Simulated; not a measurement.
# The self-interstitial Al_i (6-fold void) in AlGaN2 (P3m1) at charge +1, part 2 of 2

Aim: the structure, spin and electronic states of Al_i (6-fold void) in AlGaN2 (P3m1) with charge +1. The model is a cell of 72 host atoms with 1 Al put in.

Plane-wave PAW DFT, PBEsol; relaxation and single points of a defect supercell at fixed charge in a uniform background.

So far: The starting structure; Geometry, PBEsol.

**3. Single point**

Level of this step: plane-wave PAW DFT, PBEsol; single point of a charged defect supercell on the structure relaxed with PBEsol.

The relaxed structure is kept and the sampling changed to a 2×2×2 shifted mesh. This run also reports how far each state near the gap is spread.

The sampling is now a 2×2×2 shifted mesh.

Input file qp1.point/input.yaml:

```yaml
crystal:
  checkpoint: "../qp1.relax.run"
  host: checkpoint
total_charge: 1
basis:
  ecutwfc: 420
  xc_grid: 2
hamiltonian:
  xc: pbesol
kpoints:
  mp_grid: { grid: [2, 2, 2], shift: [0.5, 0.5, 0.5] }
scf:
  occupations: { method: fermi_dirac, width: 0.01 }
  max_iter: 60
output:
  forces: true
  eigenvalues: true
  charged_corrections:
    epsilon: [5.11, 5.11, 5.28]
    static_epsilon: [9.11, 9.11, 10.27]
    defect_position: [0.111111, 0.222222, 0.152244]
  eigenstates: { localisation: true }
  populations: true
  band_densities: [{ bands: [v1, v1] }, { bands: [c1, c1] }]
  write_density: true
  write_potential: true
  volumetric_format: npy
checkpoint:
  read: "../qp1.relax.run"
  write: "../qp1.point.run"
  compress: false
  write_wavefunctions: false
  write_every: 100000
```

On the command line:

```bash
dft run input.yaml --threads 4 --pin off --max-ram 7536MiB --backend cpu --events-out ev --progress --plain --runs-dir out
```

Numbers of over 12 decimals in the logs are rounded to 6 here.

Log:

```text
[...]
crystal.checkpoint: the structure is that of <dir>, a `relax` run, at its step 12: its result, under pbesol at a charge of 1 e; 73 atoms read, 0 with a starting moment; crystal.structure_sha256 for this input is
[...]
Crystal: 73 atoms, lattice volume = 786.622 Å³
Basis set: ecut = 420 eV, 15335 PW (Γ), exchange–correlation on 128×128×144 points (8 copies of the dense FFT grid, shifted against one another)
Bands: 308, of which v1, the nominal top of the filled ones, is band 235 counted from 1 (234 counted from 0)
Symmetry: 1 space group operations
[...]
k-points: 4 of 8 (time reversal used)
[...]
Stability of the state it starts from, as read at its close in the unpolarized treatment: not read negative (Ritz values of 1 − χ₀K, real part plus size of imaginary part, from 1.1 to 1.9, by its mixing steps under no symmetry)
[...]
iter 1 solved again at ethr=7.13e-6 eV; its pass at ethr=3.10e-3 eV (dr2=3.35e-2 eV) is discarded
[...]
SCF iter   7: F=-91046.535087 eV  HF=-91046.535087 eV  |F-HF|=5.91e-8  |Δ(HF+E_count)|=   2.19e-8  Δρ=1.99e-6  dr2=2.52e-8  ethr=2.13e-11  ⟨swp⟩=11.0  Hψ=7093  notcnv=0
SCF 1 converged in 7 iterations: F = -91046.535087 eV  dr2 = 2.52e-8
[...]
SCF converged after 7 iterations
Free energy (F): -91046.535087 eV
[...]
Internal energy: -91046.535087 eV  (E = F + TS)
E sigma→0 (E₀):  -91046.535087 eV
Fermi energy:    11.584836 eV
[...]
--- Forces (eV/Å), atoms counted from 1 ---
  atom   1  Al     0.02442517    -0.02128299     0.02040742
  atom   2  Ga     0.01743615    -0.02127358     0.02131853
  atom   3  N     -0.08339199     0.05158420    -0.01021583
  atom   4  N      0.00245752     0.04700677    -0.01290534
  atom   5  Al     0.03704962    -0.01098030     0.00357305
  [... 4 atoms left out ...]
  atom  10  Ga     0.03001005     0.08682692     0.09789941
  atom  11  N     -0.02786159    -0.01174646    -0.02027591
  [... 24 atoms left out ...]
  atom  36  N     -0.02916027    -0.03299231    -0.01029802
  [... 13 atoms left out ...]
  atom  50  Ga    -0.00617971    -0.05248259     0.02967257
  atom  51  N      0.01279198     0.05911898     0.04776268
  [... 21 atoms left out ...]
  atom  73  Al    -0.00195298    -0.09767146    -0.06259618
  max |Σ_I F_I| component: 6.14e-5 eV/Å
[...]
F Makov-Payne    = n/a  (the rows are of the electrons' constant alone; dft place-levels tells what screens the charge)
[...]
--- Band table (eV) ---
[...]
[... further k-points left out ...]
--- Löwdin populations: 73 sites ---
  site symbol       q [e]
     0     Al      1.8881
     1     Ga     12.2747
     2      N      5.8920
     3      N      5.7726
     4     Al      1.8965
  [... 4 atoms left out ...]
     9     Ga     12.4920
    10      N      5.9734
  [... 24 atoms left out ...]
    35      N      5.7958
  [... 13 atoms left out ...]
    49     Ga     12.2744
    50      N      5.8930
  [... 21 atoms left out ...]
    72     Al      2.2743
  spilling = 0.004102 (of n_electrons = 470.000000)
--- Band densities, each state counted as filled ---
  window                                       electrons  max residual (eV)  cut levels
  bands: [v1, v1]                               2.000000             2.7e-9           0
  bands: [c1, c1]                               2.000000             1.5e-4           0
```

The job ended after 85 s (4 threads of Arm Neoverse V1, shared host; peak memory 4.4 GiB).

Under PBEsol at a 2×2×2 shifted mesh the largest force component on this structure is 0.10 eV/Å.

From eigenstates.tsv, first k-point; energies on the run's zero. The participation number counts the atoms that a state is spread over, of 73; bands count from 0.

| spin | band | energy (eV) | occupation | participation | largest share on | share |
| --- | --- | --- | --- | --- | --- | --- |
| both | 229 | 8.100 | 2.00 | 38.1 | N24 | 0.05 |
| both | 230 | 8.127 | 2.00 | 34.4 | N56 | 0.06 |
| both | 231 | 8.177 | 2.00 | 38.7 | N16 | 0.05 |
| both | 232 | 8.303 | 2.00 | 33.4 | N60 | 0.06 |
| both | 233 | 8.378 | 2.00 | 37.0 | N60 | 0.06 |
| both | 234 | 10.921 | 2.00 | 8.9 | Al73 | 0.20 |
| both | 235 | 12.537 | 0.00 | 36.1 | Ga10 | 0.07 |
| both | 236 | 12.831 | 0.00 | 41.1 | Al73 | 0.06 |
| both | 237 | 12.950 | 0.00 | 59.0 | Al73 | 0.04 |
| both | 238 | 13.311 | 0.00 | 50.9 | Al13 | 0.05 |
| both | 239 | 13.334 | 0.00 | 47.3 | Ga50 | 0.06 |

Under PBEsol at the first k-point of a 2×2×2 shifted mesh, the highest filled state is spread over 9 of 73 atoms, and the lowest empty one, 1.62 eV above it, is spread over 36 of 73 atoms.

Valence electrons by atom (Löwdin), nearest atoms first, with the excess over far atoms of the same element, which can also hold differences between inequivalent host sites (the log counts sites from 0):

| atom | distance from the centre (Å) | electrons | excess |
| --- | --- | --- | --- |
| Al73 | 0.45 | 2.274 | 0.379 |
| N51 | 1.98 | 5.893 | 0.037 |
| N3 | 1.98 | 5.892 | 0.036 |
| Ga10 | 2.19 | 12.492 | 0.234 |
| Ga50 | 2.20 | 12.274 | 0.017 |
| Ga2 | 2.21 | 12.275 | 0.017 |
| N11 | 2.29 | 5.973 | 0.118 |
| N4 | 2.49 | 5.773 | -0.083 |

Smooth density of the highest filled band in the ac plane at fractional y = 0.222, through the centre, with atoms of Al within 0.45 Å of it.

Values in Å⁻³, 13 rows by 16 columns, each cell a mean:
```
0.00 0.00 0.00 0.00 0.00 0.00 0.00 0.00 0.00 0.00 0.00 0.00 0.00 0.00 0.00 0.00
0.00 0.00 0.00 0.00 0.00 0.00 0.00 0.00 0.00 0.00 0.00 0.00 0.00 0.00 0.00 0.00
0.00 0.00 0.00 0.00 0.00 0.00 0.00 0.00 0.00 0.00 0.00 0.00 0.00 0.00 0.00 0.00
0.00 0.00 0.00 0.00 0.00 0.00 0.00 0.00 0.00 0.00 0.00 0.00 0.00 0.00 0.00 0.00
0.00 0.00 0.00 0.00 0.00 0.00 0.00 0.00 0.00 0.00 0.00 0.00 0.00 0.00 0.00 0.00
0.00 0.00 0.00 0.00 0.00 0.00 0.00 0.00 0.00 0.00 0.00 0.00 0.00 0.00 0.00 0.00
0.00 0.00 0.00 0.00 0.00 0.00 0.00 0.00 0.00 0.00 0.00 0.00 0.00 0.00 0.00 0.00
0.00 0.00 0.00 0.00 0.00 0.01 0.01 0.00 0.00 0.00 0.00 0.00 0.00 0.01 0.01 0.00
0.00 0.00 0.00 0.00 0.01 0.00 0.00 0.00 0.00 0.00 0.00 0.00 0.00 0.00 0.00 0.01
0.02 0.07 0.06 0.02 0.00 0.00 0.00 0.00 0.00 0.00 0.00 0.00 0.00 0.00 0.00 0.00
0.06 0.11 0.11 0.05 0.00 0.00 0.00 0.00 0.00 0.00 0.00 0.00 0.00 0.00 0.00 0.01
0.01 0.01 0.01 0.01 0.00 0.00 0.00 0.00 0.00 0.00 0.00 0.00 0.00 0.00 0.00 0.00
0.00 0.00 0.00 0.00 0.00 0.00 0.00 0.00 0.00 0.00 0.00 0.00 0.00 0.00 0.00 0.00
```
Columns run along a (9.4 Å), rows up along c (10.2 Å). Atoms in or near the plane, at fractional coordinates: Al at (0.13, 0.12).

Smooth density of the lowest empty band in the ac plane at fractional y = 0.222, through the centre, with atoms of Al within 0.45 Å of it.

Ten even steps from '0' (0.02 × 1e-2 Å⁻³) to '9' (2.36 × 1e-2 Å⁻³), each cell a mean:
```
11111111234321000013454321
11111112334321100012444421
00000001122211000011222210
00000000000000000000110000
00000000000000000000000000
00010000000000000000000000
00111000000000000000000000
00000000000000000000000000
00000000000000000000000000
00000000000000000000000000
00000000000000000000000000
00000000000000000000000000
00000000000000000000000000
00000000111000000000000000
00000001211000000000001110
00000001210000000000001220
11111100000000000000000000
45443321111100000000011112
79997532222110000001122345
69986421111110000001122223
23222100001100000000110000
00000000000000000000000001
00000000000100000000110001
00111000012210000001232100
```
Columns run along a (9.4 Å), rows up along c (10.2 Å). Atoms in or near the plane, at fractional coordinates: Al at (0.13, 0.12).

Valence density in the ac plane at fractional y = 0.222, through the centre, with atoms of Al within 0.45 Å of it. It is the smooth field of the valence electrons, not physical close to the nuclei.

Values in e/Å³, 13 rows by 16 columns, each cell a mean:
```
0.14 0.08 0.08 0.16 0.24 0.18 0.08 0.06 0.11 0.20 0.19 0.10 0.06 0.09 0.19 0.24
0.11 0.05 0.05 0.12 0.24 0.19 0.08 0.05 0.12 0.30 0.28 0.11 0.05 0.08 0.21 0.24
0.25 0.07 0.08 0.28 0.66 0.46 0.13 0.07 0.22 0.62 0.58 0.19 0.07 0.15 0.50 0.64
0.19 0.06 0.07 0.22 0.46 0.32 0.11 0.06 0.15 0.38 0.35 0.13 0.06 0.12 0.36 0.45
0.12 0.05 0.05 0.13 0.23 0.17 0.07 0.05 0.10 0.22 0.20 0.09 0.04 0.08 0.19 0.23
0.23 0.08 0.09 0.26 0.52 0.35 0.11 0.07 0.19 0.52 0.47 0.16 0.07 0.13 0.39 0.51
0.17 0.07 0.07 0.19 0.34 0.25 0.10 0.07 0.16 0.35 0.33 0.14 0.07 0.11 0.27 0.33
0.11 0.05 0.05 0.12 0.26 0.23 0.10 0.05 0.09 0.18 0.17 0.08 0.05 0.11 0.26 0.26
0.22 0.08 0.09 0.25 0.64 0.54 0.16 0.07 0.17 0.48 0.45 0.15 0.07 0.19 0.60 0.62
0.26 0.19 0.19 0.28 0.54 0.40 0.14 0.08 0.21 0.59 0.54 0.18 0.08 0.16 0.45 0.51
0.25 0.23 0.23 0.25 0.22 0.13 0.06 0.05 0.11 0.23 0.22 0.09 0.04 0.07 0.15 0.22
0.36 0.12 0.14 0.39 0.47 0.23 0.07 0.05 0.14 0.36 0.33 0.12 0.05 0.08 0.26 0.47
0.42 0.18 0.20 0.47 0.73 0.39 0.12 0.08 0.21 0.54 0.50 0.18 0.08 0.13 0.45 0.72
```
Columns run along a (9.4 Å), rows up along c (10.2 Å). Atoms in or near the plane, at fractional coordinates: Al at (0.13, 0.12).

From the caveats of place-levels on the PBEsol run of this state at a 2×2×2 shifted mesh, each cut to its opening words:

- charge +1: it parts from the run at its places by a charge that spreads by about 2.6 Å along one vector (1.4 Å or more is wide), by its potential at epsilon [5.11, 5.11, [...]
- charge +1: the far atoms show a dipole or second moment of the defect's charge, for which the correction takes or leaves out 0.083 eV: further moments aren't read, and [...]
- charge +1: its displacements don't fall off away from the defect: farther atoms stand 0.047 Å off the host's places

**4. Results**

* charge: +1
* total moment: none, the run has no spin polarisation
* energy gained in the first finished relaxation of this state as set up: 7.36 eV, from the start as set up
* largest displacement from the places given at the start: 0.52 Å
* neighbours of Al73: N 1.86, N 1.94, N 1.95, Ga 2.28, Al 2.40, Al 2.40 Å
* highest filled state at the first k-point: spread over 9 of 73 atoms
* lowest empty state at the first k-point: 1.62 eV above it, spread over 36 of 73 atoms

In words: At charge +1 the cell relaxes by 7.36 eV from its start (a figure that depends in part on that start) in its first finished relaxation; after the last one (PBEsol) atoms stand up to 0.52 Å from the places given at the start; at the first k-point the highest filled state is spread over 9 of 73 atoms and the lowest empty one lies 1.62 eV above it. place-levels (PBEsol) holds charge +1 at 0 μB, and puts (+2/+1) at 2.04 eV (no change of the lowest state) and (+1/0) at 3.21 eV (with band filling) above the valence top, with a gap of 2.82 eV. The energy fell by 7.361 eV from the randomly displaced start; against the sites as typed, N11 ends farthest off, by 0.52 Å, once the mean shift is taken out. Against a neutral run at the same places, place-levels reads the difference in charge as wide (2.64 Å where it is widest against the cell, wide from 1.42 Å); the carrier so read can be that of either run. What this leaves open: PBEsol makes the gap too small and tends to spread out bound carriers.

[Logs are printed without paths, hosts, clocks, repeated set-up lines and the standing remarks that a program may print on its own settings, such as how far it seeks lower states.]

[Hosts, paths, dates, database ids (printed as entryN), source tags and the programs' standing remarks are cut or masked in the printed files.]

[A defect's name tells the site on which it was built; relaxed atoms can leave that site.]

[For some hosts the program warned that the k-mesh of the response run may be too coarse for force constants and the static dielectric constant; such warnings are not shown here.]
